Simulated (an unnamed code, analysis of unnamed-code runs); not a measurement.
**The hydrogen interstitial H_i (bond centre, by As) in AlAs (F-43m) at charge +1**

Aim: the structure, spin and electronic states of H_i (bond centre, by As) in AlAs (F-43m) with charge +1. The model is a cell of 54 host atoms with 1 H put in.

Program: the unnamed code. Level of theory: plane-wave PAW DFT, PBE; relaxation and single points of a defect supercell at fixed charge in a uniform background. Results are calculated unless marked as measured.

**1. The structure**

The cell holds 55 atoms: 27 Al, 27 As and 1 H. Cell: a = 12.150 Å, b = 12.150 Å, c = 12.150 Å, α = 60.0°, β = 60.0°, γ = 60.0°. It derives from AlAs (space group F-43m). Nearest the centre at fractional (0.375, 0.375, 0.542): H55 at 0.00 Å, Al29 at 1.24 Å, As28 at 1.24 Å, As30 at 3.12 Å, As24 at 3.12 Å, As12 at 3.12 Å, Al33 at 3.12 Å, Al45 at 3.12 Å. The cell carries charge +1.

The host's dielectric constants go in as inputs: 9.51 for the electrons alone, 11.54 with the ions, computed on the host (DFPT, PBEsol, on the r2SCAN cell), and a cell off the functional's own equilibrium shifts the ionic part.

The cell's shortest repeat is 12.2 Å.

**2. Geometry, PBE**

Each atom starts 0.05 Å or so off its site in a random direction: a symmetric start keeps its symmetry, and would miss off-centre moves and Jahn–Teller distortions. Forces are taken at the zone centre alone. The cell holds 1 electron fewer than the neutral one, with a uniform background that keeps it neutral on the whole.

qp1.relax_smeared/input.yaml reads:

```yaml
crystal:
  lattice:
    - [0.0, 8.59147359, 8.59147359]
    - [8.59147359, 0.0, 8.59147359]
    - [8.59147359, 8.59147359, 0.0]
  atoms:
    - { symbol: Al, position: [0.0, 0.0, 0.0] }
    - { symbol: As, position: [0.08333333, 0.08333333, 0.08333333] }
    - { symbol: Al, position: [0.0, 0.0, 0.33333333] }
    - { symbol: As, position: [0.08333333, 0.08333333, 0.41666667] }
    - { symbol: Al, position: [0.0, 0.0, 0.66666667] }
    - { symbol: As, position: [0.08333333, 0.08333333, 0.75] }
    - { symbol: Al, position: [0.0, 0.33333333, 0.0] }
    - { symbol: As, position: [0.08333333, 0.41666667, 0.08333333] }
    - { symbol: Al, position: [0.0, 0.33333333, 0.33333333] }
    - { symbol: As, position: [0.08333333, 0.41666667, 0.41666667] }
    - { symbol: Al, position: [0.0, 0.33333333, 0.66666667] }
    - { symbol: As, position: [0.08333333, 0.41666667, 0.75] }
    - { symbol: Al, position: [0.0, 0.66666667, 0.0] }
    - { symbol: As, position: [0.08333333, 0.75, 0.08333333] }
    - { symbol: Al, position: [0.0, 0.66666667, 0.33333333] }
    - { symbol: As, position: [0.08333333, 0.75, 0.41666667] }
    - { symbol: Al, position: [0.0, 0.66666667, 0.66666667] }
    - { symbol: As, position: [0.08333333, 0.75, 0.75] }
    - { symbol: Al, position: [0.33333333, 0.0, 0.0] }
    - { symbol: As, position: [0.41666667, 0.08333333, 0.08333333] }
    - { symbol: Al, position: [0.33333333, 0.0, 0.33333333] }
    - { symbol: As, position: [0.41666667, 0.08333333, 0.41666667] }
    - { symbol: Al, position: [0.33333333, 0.0, 0.66666667] }
    - { symbol: As, position: [0.41666667, 0.08333333, 0.75] }
    - { symbol: Al, position: [0.33333333, 0.33333333, 0.0] }
    - { symbol: As, position: [0.41666667, 0.41666667, 0.08333333] }
    - { symbol: Al, position: [0.33333333, 0.33333333, 0.33333333] }
    - { symbol: As, position: [0.41666667, 0.41666667, 0.41666667] }
    - { symbol: Al, position: [0.33333333, 0.33333333, 0.66666667] }
    - { symbol: As, position: [0.41666667, 0.41666667, 0.75] }
    - { symbol: Al, position: [0.33333333, 0.66666667, 0.0] }
    - { symbol: As, position: [0.41666667, 0.75, 0.08333333] }
    - { symbol: Al, position: [0.33333333, 0.66666667, 0.33333333] }
    - { symbol: As, position: [0.41666667, 0.75, 0.41666667] }
    - { symbol: Al, position: [0.33333333, 0.66666667, 0.66666667] }
    - { symbol: As, position: [0.41666667, 0.75, 0.75] }
    - { symbol: Al, position: [0.66666667, 0.0, 0.0] }
    - { symbol: As, position: [0.75, 0.08333333, 0.08333333] }
    - { symbol: Al, position: [0.66666667, 0.0, 0.33333333] }
    - { symbol: As, position: [0.75, 0.08333333, 0.41666667] }
    - { symbol: Al, position: [0.66666667, 0.0, 0.66666667] }
    - { symbol: As, position: [0.75, 0.08333333, 0.75] }
    - { symbol: Al, position: [0.66666667, 0.33333333, 0.0] }
    - { symbol: As, position: [0.75, 0.41666667, 0.08333333] }
    - { symbol: Al, position: [0.66666667, 0.33333333, 0.33333333] }
    - { symbol: As, position: [0.75, 0.41666667, 0.41666667] }
    - { symbol: Al, position: [0.66666667, 0.33333333, 0.66666667] }
    - { symbol: As, position: [0.75, 0.41666667, 0.75] }
    - { symbol: Al, position: [0.66666667, 0.66666667, 0.0] }
    - { symbol: As, position: [0.75, 0.75, 0.08333333] }
    - { symbol: Al, position: [0.66666667, 0.66666667, 0.33333333] }
    - { symbol: As, position: [0.75, 0.75, 0.41666667] }
    - { symbol: Al, position: [0.66666667, 0.66666667, 0.66666667] }
    - { symbol: As, position: [0.75, 0.75, 0.75] }
    - { symbol: H, position: [0.375, 0.375, 0.541667] }
  host:
    repeats: [3, 3, 3]
    atoms:
      - { symbol: Al, position: [0.0, 0.0, 0.0] }
      - { symbol: As, position: [0.25, 0.25, 0.25] }
total_charge: 1
basis:
  ecutwfc: 420
  xc_grid: 2
hamiltonian:
  xc: pbe
  pseudopotentials: { kind: paw, paw: { folder: soft_1 } }
kpoints:
  mp_grid: { grid: [1, 1, 1] }
scf:
  occupations: { method: fermi_dirac, width: 0.01 }
  max_iter: 60
output:
  forces: true
  charged_corrections:
    epsilon: 9.51
    static_epsilon: 11.54
    defect_position: [0.375, 0.375, 0.541667]
relax:
  f_tol: 0.01
  max_steps: 80
  random_displacement: { amplitude: 0.05, seed: 7709 }
checkpoint:
  write: "../qp1.relax_smeared.run"
  compress: false
  write_wavefunctions: true
  write_every: 100000
```

Launch:

```console
$ dft run input.yaml --threads 4 --pin off --max-ram 7536MiB --backend cpu --events-out ev --progress --plain --runs-dir out
```

Numbers of over 12 decimals in the logs are rounded to 6 here.

The program printed:

```text
[... repeated set-up lines and file paths are left out, and long positions are rounded to six places ...]
Engine: dft, aarch64-unknown-linux-gnu
Pseudopotentials: kind: paw
Pseudopotential: Al, paw, valence charge 3, recommended cutoff 420 eV (normal), soft_1/Al.paw
Pseudopotential: As, paw, valence charge 15, recommended cutoff 420 eV (normal), soft_1/As.paw
Pseudopotential: H, paw, valence charge 1, recommended cutoff 420 eV (normal), soft_1/H.paw
Functional definition: PBE
  parameter kappa = 0.804
  parameter beta = 0.066725
  exchange = pbe_x(kappa = kappa, mu = beta*pi^2/3)
  correlation = pbe_c(beta = beta)
Crystal: 55 atoms, lattice volume = 1268.332 Å³
Basis set: ecut = 420 eV, 24933 PW (Γ), exchange–correlation on 180×180×180 points (8 copies of the dense FFT grid, shifted against one another)
Bands: 298, of which v1, the nominal top of the filled ones, is band 243 counted from 1 (242 counted from 0)
Symmetry: 1 space group operations
k-points: 1
Non-local potential: Al, projectors of the file, l = 0: 2, l = 1: 2, l = 2: 1
Non-local potential: As, projectors of the file, l = 0: 2, l = 1: 2, l = 2: 3, l = 3: 1
Non-local potential: H, projectors of the file, l = 0: 2, l = 1: 1
PAW form: soft (Blöchl's): semilocal exchange-correlation on the pseudo side does not see the compensation charge
PAW one-centre angular grid: Al, 110 points (default); XC on 64 Gauss nodes
PAW one-centre angular grid: As, 590 points (default); XC on 64 Gauss nodes
PAW one-centre angular grid: H, 110 points (default); XC on 64 Gauss nodes
Initial density: superposition of atomic densities (chi_scale 0.1, normalization cell, long waves kept (reshape's long-wave potential 0.02 eV rms))
Initial wavefunctions: pseudopotential atomic-orbital guess
Functional: x = pbe(κ = 0.804, μ = 0.219515), c = pbe(β = 0.066725)
SCF iter   1: F=—  HF=-145666.847914 eV  |F-HF|=—  |Δ(HF+E_count)|=         —  Δρ=4.23e-2  dr2=2.94e1  ethr=3.10e-3  ⟨swp⟩=5.0  Hψ=1041  notcnv=0  defer=40
preconditioner: auto → Resta (q_TF=auto, 2.325 Å⁻¹)  ε∞=4.4  [insulator: Δε(μ)=1.832 eV  Ē_g=8.286 eV  σ=0.010 eV  W_gap=1.00  n_scr=282 (ndim 8)  ℏωp=15.3 eV  f_vac=0.000  D(μ)=0.00/eV (n_scr^D=0)  ε∞_Penn≈4.4]
SCF iter   2: F=—  HF=-145661.834385 eV  |F-HF|=—  |Δ(HF+E_count)|=    5.01e0  Δρ=2.46e-2  dr2=9.04e0  ethr=3.10e-3  ⟨swp⟩=2.0  Hψ=458  notcnv=0  defer=48
SCF iter   3: F=—  HF=-145660.148208 eV  |F-HF|=—  |Δ(HF+E_count)|=    1.69e0  Δρ=4.19e-3  dr2=3.51e-1  ethr=1.86e-3  ⟨swp⟩=4.0  Hψ=372  notcnv=0  defer=48
SCF iter   4: F=—  HF=-145660.021018 eV  |F-HF|=—  |Δ(HF+E_count)|=   1.27e-1  Δρ=2.11e-3  dr2=7.00e-2  ethr=7.23e-5  ⟨swp⟩=3.0  Hψ=594  notcnv=0  defer=48
SCF iter   5: F=—  HF=-145660.083394 eV  |F-HF|=—  |Δ(HF+E_count)|=   6.24e-2  Δρ=5.74e-4  dr2=6.58e-3  ethr=1.44e-5  ⟨swp⟩=3.0  Hψ=372  notcnv=0  defer=48
SCF iter   6: F=—  HF=-145660.095388 eV  |F-HF|=—  |Δ(HF+E_count)|=   1.20e-2  Δρ=1.30e-4  dr2=2.86e-4  ethr=1.35e-6  ⟨swp⟩=2.0  Hψ=500  notcnv=0  defer=48
SCF iter   7: F=—  HF=-145660.096091 eV  |F-HF|=—  |Δ(HF+E_count)|=   7.03e-4  Δρ=4.15e-5  dr2=2.42e-5  ethr=5.89e-8  ⟨swp⟩=2.0  Hψ=500  notcnv=0  defer=48
SCF iter   8: F=—  HF=-145660.096082 eV  |F-HF|=—  |Δ(HF+E_count)|=   9.29e-6  Δρ=1.51e-5  dr2=3.23e-6  ethr=5.14e-10  ⟨swp⟩=5.0  Hψ=1234  notcnv=0
SCF iter   9: F=-145660.096088 eV  HF=-145660.096087 eV  |F-HF|=6.82e-7  |Δ(HF+E_count)|=   5.30e-6  Δρ=4.43e-6  dr2=4.06e-7  ethr=5.14e-10  ⟨swp⟩=4.0  Hψ=1031  notcnv=0
SCF 1 converged in 9 iterations: F = -145660.096088 eV  dr2 = 4.06e-7
  greatest PAW one-centre occupation: 0.999 electrons in one spin orbital (limit 2), on the As atom at site 27 (counted from 0), in its partial waves of l = 2
relax step   1: F+E_penalty+E_count = -145660.09608782 eV  Δ(F+E_penalty+E_count) = +0.000e0 eV  max|allowed force component| = 7.477e0 eV/Å  Δτ_max = 0.0000 Å  (9 SCF iters, dr2 threshold 2.50e-6 eV, accepted)
[... the SCF cycles and remarks between the steps are left out from here to the last step ...]
relax step   2: F+E_penalty+E_count = -145663.33849287 eV  Δ(F+E_penalty+E_count) = -3.242e0 eV  max|allowed force component| = 3.361e0 eV/Å  Δτ_max = 0.1969 Å  (6 SCF iters, dr2 threshold 1.00e-4 eV, accepted)
relax step   3: F+E_penalty+E_count = -145664.52495399 eV  Δ(F+E_penalty+E_count) = -1.186e0 eV  max|allowed force component| = 1.188e0 eV/Å  Δτ_max = 0.1928 Å  (5 SCF iters, dr2 threshold 1.00e-4 eV, accepted)
relax step   4: F+E_penalty+E_count = -145664.77676105 eV  Δ(F+E_penalty+E_count) = -2.518e-1 eV  max|allowed force component| = 4.484e-1 eV/Å  Δτ_max = 0.2000 Å  (5 SCF iters, dr2 threshold 1.00e-4 eV, accepted)
relax step   5: F+E_penalty+E_count = -145664.80812574 eV  Δ(F+E_penalty+E_count) = -3.136e-2 eV  max|allowed force component| = 2.049e-1 eV/Å  Δτ_max = 0.0270 Å  (4 SCF iters, dr2 threshold 2.51e-5 eV, accepted)
relax step   6: F+E_penalty+E_count = -145664.78359547 eV  Δ(F+E_penalty+E_count) = +2.453e-2 eV  max|allowed force component| = 3.361e-1 eV/Å  Δτ_max = 0.1310 Å  (6 SCF iters, dr2 threshold 5.98e-6 eV, rejected (line search))
relax step   7: F+E_penalty+E_count = -145664.82316761 eV  Δ(F+E_penalty+E_count) = -1.504e-2 eV  max|allowed force component| = 4.328e-2 eV/Å  Δτ_max = 0.0655 Å  (7 SCF iters, accepted)
relax step   8: F+E_penalty+E_count = -145664.82318846 eV  Δ(F+E_penalty+E_count) = -2.085e-5 eV  max|allowed force component| = 2.871e-2 eV/Å  Δτ_max = 0.0105 Å  (5 SCF iters, dr2 threshold 1.17e-7 eV, accepted)
SCF iter   1: F=—  HF=-145664.823396 eV  |F-HF|=—  |Δ(HF+E_count)|=         —  Δρ=1.10e-4  dr2=1.35e-4  ethr=3.67e-7  ⟨swp⟩=4.0  Hψ=601  notcnv=0  defer=47
SCF iter   2: F=—  HF=-145664.823376 eV  |F-HF|=—  |Δ(HF+E_count)|=   2.06e-5  Δρ=6.27e-5  dr2=4.68e-5  ethr=2.77e-8  ⟨swp⟩=2.0  Hψ=344  notcnv=0  defer=47
SCF iter   3: F=—  HF=-145664.823510 eV  |F-HF|=—  |Δ(HF+E_count)|=   1.35e-4  Δρ=7.67e-6  dr2=1.12e-6  ethr=9.63e-9  ⟨swp⟩=2.0  Hψ=494  notcnv=0  defer=47
SCF iter   4: F=—  HF=-145664.823510 eV  |F-HF|=—  |Δ(HF+E_count)|=   1.96e-7  Δρ=2.45e-6  dr2=1.38e-7  ethr=2.29e-10  ⟨swp⟩=2.0  Hψ=494  notcnv=0  defer=47
SCF iter   5: F=-145664.823510 eV  HF=-145664.823510 eV  |F-HF|=1.12e-8  |Δ(HF+E_count)|=   6.17e-8  Δρ=1.19e-6  dr2=3.06e-8  ethr=2.06e-11  ⟨swp⟩=4.0  Hψ=1031  notcnv=0
SCF 9 converged in 5 iterations: F = -145664.823510 eV  dr2 = 3.06e-8
relax step   9: F+E_penalty+E_count = -145664.82351024 eV  Δ(F+E_penalty+E_count) = -3.218e-4 eV  max|allowed force component| = 3.030e-3 eV/Å  Δτ_max = 0.0055 Å  (5 SCF iters, accepted)
NSCF: frozen V_eff on 1 k-points
the band table was solved once a step of the walk had ended and its energy, with any forces and stress, was formed, with the checks that follow a solve (1199 applications of the Hamiltonian). They found nothing against the state; [...]
SCF converged after 5 iterations
Free energy (F): -145664.823510 eV
Harris-Foulkes:  -145664.823510 eV  (|F-HF|=1.12e-8)
Internal energy: -145664.823510 eV  (E = F + TS)
E sigma→0 (E₀):  -145664.823510 eV
Fermi energy:    6.430511 eV
--- Per-component energies (eV) ---
  E_band       = -7392.119893
  E_kinetic    = 3281.596450
  E_local      = -65168.177733  (includes V_loc(G=0)·N_el)
  E_nonlocal   = -10352.767731
  E_hartree    = 35383.925268
  E_xc         = -2921.647919
  E_vxc        = -2783.248157  (∫ρ·V_xc dr)
  E_paw        = -67043.642403  (= ΣΔE_a)
  E_vpaw       = -3137.370541  (= ΣTr[D̂ρ^β])
  E_aug_tail   = -0.001200  (compensation charges beyond the density's cutoff)
  E_ewald      = -38844.108241
  E_smearing   = -0.000000  (= −TS)
  E_closure    = -0.000000  (closes the sum)
  E_deformation_potential = 12.268912  (in the stress; not in F)
  Σ components = -145664.823510   (vs F -145664.823510, Δ=0.00e0)
--- Forces (eV/Å), atoms counted from 1 ---
  atom   1  Al     0.00014586     0.00016689    -0.00047100
  atom   2  As    -0.00008147     0.00027026     0.00013691
  [... 9 atoms left out ...]
  atom  12  As    -0.00113354     0.00104849     0.00080273
  [... 11 atoms left out ...]
  atom  24  As     0.00065237    -0.00068632     0.00078740
  [... 2 atoms left out ...]
  atom  27  Al    -0.00074192    -0.00061630    -0.00174478
  atom  28  As    -0.00068592    -0.00109989     0.00112611
  atom  29  Al     0.00025759    -0.00055368     0.00022067
  atom  30  As    -0.00104100    -0.00054364    -0.00077243
  [... 2 atoms left out ...]
  atom  33  Al     0.00161297    -0.00050088     0.00055598
  [... 11 atoms left out ...]
  atom  45  Al    -0.00078637     0.00189926     0.00077918
  [... 1 atom left out ...]
  atom  47  Al    -0.00017194    -0.00101479     0.00054726
  [... 7 atoms left out ...]
  atom  55  H      0.00238707     0.00303049    -0.00289326
  max |Σ_I F_I| component: 1.38e-5 eV/Å
--- Charged-cell corrections in eV (Makov–Payne, q = +1.000 e, ε = 11.540) ---
  F (periodic)     = -145664.823510  (uncorrected; the corrections below are reported, never added to it)
  E_corr1          = +0.166473  (monopole, q²α_M/2εL)
  F Makov-Payne    = -145664.657037  (F + E_corr1; no measured alignment; for a localised charge, not one spread in a band: unchecked)
  no potential alignment in this run, which stands beside a crystal: run the host's input off dft write-host-input, and read the two finished runs by dft place-levels (neither reads a slab, a wire or a sheet, whose cell leaves a vacuum)
--- Band table (eV) ---
  k-point 0: bands = ["-29.3690", "-29.2894", "-29.2894", "-29.1354", [... 290 left out ...] "10.7508", "11.5083", "11.8214", "11.9853"]
--- Relaxed structure (9 steps of the walk, 8 accepted, 0 SCFs on fresh bases) ---
  F+E_penalty+E_count = -145664.82351024 eV   max|allowed force component| = 3.030e-3 eV/Å
  atoms:
    - { symbol: Al, position: [-0.001120, -0.000606, 0.002506] }
    - { symbol: As, position: [0.082100, 0.082643, 0.085993] }
    [... 9 atoms left out ...]
    - { symbol: As, position: [0.077548, 0.417925, 0.753695] }
    [... 11 atoms left out ...]
    - { symbol: As, position: [0.417475, 0.078081, 0.753564] }
    [... 2 atoms left out ...]
    - { symbol: Al, position: [0.330145, 0.330716, 0.325655] }
    - { symbol: As, position: [0.431497, 0.432216, 0.371319] }
    - { symbol: Al, position: [0.316450, 0.316914, 0.716782] }
    - { symbol: As, position: [0.417430, 0.417933, 0.753667] }
    [... 2 atoms left out ...]
    - { symbol: Al, position: [0.330207, 0.680725, 0.325443] }
    [... 11 atoms left out ...]
    - { symbol: Al, position: [0.680017, 0.330704, 0.325725] }
    [... 1 atom left out ...]
    - { symbol: Al, position: [0.668576, 0.330600, 0.667712] }
    [... 7 atoms left out ...]
    - { symbol: H, position: [0.379070, 0.381170, 0.526884] }
```

The job ended after 81 s (4 threads of Arm Neoverse V2, shared host; peak memory 1.7 GiB; 5.1 min of CPU time).

Step by step:

```tsv
step	energy less that of the first step (eV)	largest force component (eV/Å)
1	0.0000	7.4769
2	-3.2424	3.3611
3	-4.4289	1.1884
4	-4.6807	0.4484
5	-4.7120	0.2049
6	-4.6875	0.3361
7	-4.7271	0.0433
8	-4.7271	0.0287
9	-4.7274	0.0030
```

Relaxation step 6 was tried and not accepted.

The atoms that moved most (Å, from the sites as typed, ahead of the random displacement, the mean shift of all atoms taken out):

```tsv
atom	dx	dy	dz	length
Al29	0.284	0.285	-0.285	0.493
As28	-0.261	-0.263	0.262	0.454
H55	-0.079	-0.093	0.089	0.151
Al33	0.048	-0.095	0.095	0.143
Al27	-0.094	-0.094	-0.049	0.141
Al45	-0.093	0.049	0.093	0.141
As12	0.037	-0.019	-0.038	0.056
As30	0.037	0.037	0.019	0.056
```

The largest force component ends at 0.0030 eV/Å, within the tolerance of 0.01 eV/Å. The energy fell by 4.73 eV, counted from the randomly displaced start.

Neighbours of H55 at the end:

```tsv
atom	distance (Å)
As28	1.543
Al29	1.884
Al33	3.158
Al27	3.166
Al45	3.169
As12	3.273
As30	3.276
As24	3.285
```

(Part 1 of 2 ends here.)

[Logs are printed without paths, hosts, clocks, repeated set-up lines and the standing remarks that a program may print on its own settings, such as how far it seeks lower states.]

[Hosts, paths, dates, database ids (printed as entryN), source tags and the programs' standing remarks are cut or masked in the printed files.]

[A defect's name tells the site on which it was built; relaxed atoms can leave that site.]

[For some hosts the program warned that the k-mesh of the response run may be too coarse for force constants and the static dielectric constant; such warnings are not shown here.]
